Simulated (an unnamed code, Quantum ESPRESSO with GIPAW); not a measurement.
# C5H8O3: reducing one 13C shielding tensor by hand

A GIPAW calculation (PBEsol, plane-wave PAW, Quantum ESPRESSO with GIPAW in a patched development version; no macroscopic shape term) gives this shielding tensor, in ppm and Cartesian axes, for one C site of C5H8O3 (atom 7; COC2H; site symmetry 1):

```
     71.62      -13.35        5.06
    -18.25      118.88      -11.13
      3.99      -16.30       53.95
```

The cell is the C2/c form of a database entry, atoms relaxed, static and at 0 K.

To turn shieldings into shifts, lines fitted to measured solids are used. 13C: δ = (162.2 − σ), zero at TMS, fitted to 6 measured values, from C, KHCO3, Li2CO3, MgCO3, Na2CO3 and SiC, with a scatter of 0.77 ppm r.m.s., on σ without the shape term. Kinds of site that fitted badly were split off after the misses were seen, so the scatter is that of the points kept.

**Task.** Find the isotropic shielding, the principal values, span and skew, and the reduced anisotropy and asymmetry, and turn them into shifts.

1. The isotropic value is a third of the trace: (71.62 + 118.88 + 53.95) / 3 = 81.5 ppm.

2. Line positions depend to first order on the symmetric part alone, (σ + σᵀ)/2. The antisymmetric part, at most 2.6 ppm here, drops out. Less the isotropic value, the symmetric part is

```
     -9.86      -15.80        4.53
    -15.80       37.40      -13.72
      4.53      -13.72      -27.53
```

3. For this traceless matrix D, let p = tr(D²)/6 = 528.4 and q = det(D)/2 = 10040. With φ = arccos(q / p^(3/2)) / 3 = 11.42°, the eigenvalues are 2√p cos(φ + 120°·m): 45.1, -14.7 and -30.4. So σ11 = 51.1, σ22 = 66.8 and σ33 = 126.5 ppm.

4. Span Ω = σ33 − σ11 = 75.5 ppm. Skew κ = 3(σ_iso − σ22)/Ω = 0.58.

5. In the Haeberlen order, zz is the value farthest from σ_iso (126.5), yy the nearest (66.8). The reduced anisotropy is σ_zz − σ_iso = 45.1 ppm and η = (σ_yy − σ_xx)/(σ_zz − σ_iso) = 0.35.

6. On the shift scale δ = (162.2 − σ): δ_iso = 80.7 ppm, δ11 = 111.2, δ22 = 95.4, δ33 = 35.7 ppm. From the shielding alone, a static powder pattern of a rigid site has its edges at δ11 and δ33 and its peak at δ22; dipolar coupling to nearby protons would widen it unless decoupled. The line's scatter, 0.77 ppm, is the least error to expect on δ_iso.

Wall times in the study that this comes from, which may hold more runs than are used here (PBEsol, H8C5O3, 32 atoms, k-mesh 3×3×2, cutoff 55 Ry), all on 4 MPI ranks of Arm Neoverse V1, shared host:

| program | run | wall time |
| --- | --- | --- |
| Quantum ESPRESSO's pw.x | SCF | 2.2 min |
| Quantum ESPRESSO's gipaw.x | NMR shieldings | 18 min |

Each time is that of one step. Some steps read the files of earlier runs, which need not all be listed here.

[Banner, clock, file and message-heading lines were taken out of the pw.x and gipaw.x logs.]

[Logs are printed without paths, hosts, clocks, repeated set-up lines and the standing remarks that a program may print on its own settings, such as how far it seeks lower states.]

[Hosts, paths, dates, database ids (printed as entryN), source tags and the programs' standing remarks are cut or masked in the printed files.]

[This study's Quantum ESPRESSO runs used a patched development version (8.0dev).]
